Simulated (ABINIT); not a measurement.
Planning a run of ABINIT 10.8.3 on SnS (Pnma). The input:

```
acell 3*1.0 Angstrom
rprim 
  11.200000000000 0.000000000000 0.000000000000
  0.000000000000 3.987000000000 0.000000000000
  0.000000000000 0.000000000000 4.334000000000
ntypat 2
znucl 50 16
natom 8
typat 1 1 1 1 2 2 2 2
xred 
  0.119400000000 0.250000000000 0.119800000000
  0.380600000000 0.750000000000 0.619800000000
  0.619400000000 0.250000000000 0.380200000000
  0.880600000000 0.750000000000 0.880200000000
  0.850800000000 0.250000000000 0.479300000000
  0.649200000000 0.750000000000 0.979300000000
  0.350800000000 0.250000000000 0.020700000000
  0.149200000000 0.750000000000 0.520700000000
pp_dirpath "pseudos"
pseudos "Sn.upf, S.upf"
ecut 32
ngkpt 1 4 2
nshiftk 1
shiftk 0 0 0
kptopt 1
chksymbreak 0
istwfk *1
occopt 1
irdwfk 1
optdriver 3
nband 159
ecuteps 4
inclvkb 2
awtr 1
symchi 1
indata_prefix "in"
outdata_prefix "out"
tmpdata_prefix "tmp"
```

```sh
OMP_NUM_THREADS=1 mpirun -n 16 abinit run.abi > log
```

Q: Estimate wall time and host memory on 16 MPI ranks of Arm Neoverse N1, shared host.

It took 2.1 min; on shared hardware allow 63 s to 4.2 min. Peak host memory was 8.8 GiB.

[Paths, hosts, dates, memory and timing lines, banners, echoed tables and standing remarks are left out of the program output.]

[Logs are printed without paths, hosts, clocks, repeated set-up lines and the standing remarks that a program may print on its own settings, such as how far it seeks lower states.]

[Runs of the session that timed out or met a known fault of the program may be left out.]

[Hosts, paths, dates, database ids (printed as entryN), source tags and the programs' standing remarks are cut or masked in the printed files.]

[G0W0 gaps are taken among the corrected bands and points alone; a level outside them can change the order at an edge.]

[Where the unnamed code stands beside ABINIT at settings called matched, ABINIT's density can come from a denser mesh and the files from another edition; pairs whose starting gaps differed by over 0.03 eV were left out, so agreement reads better than it is.]
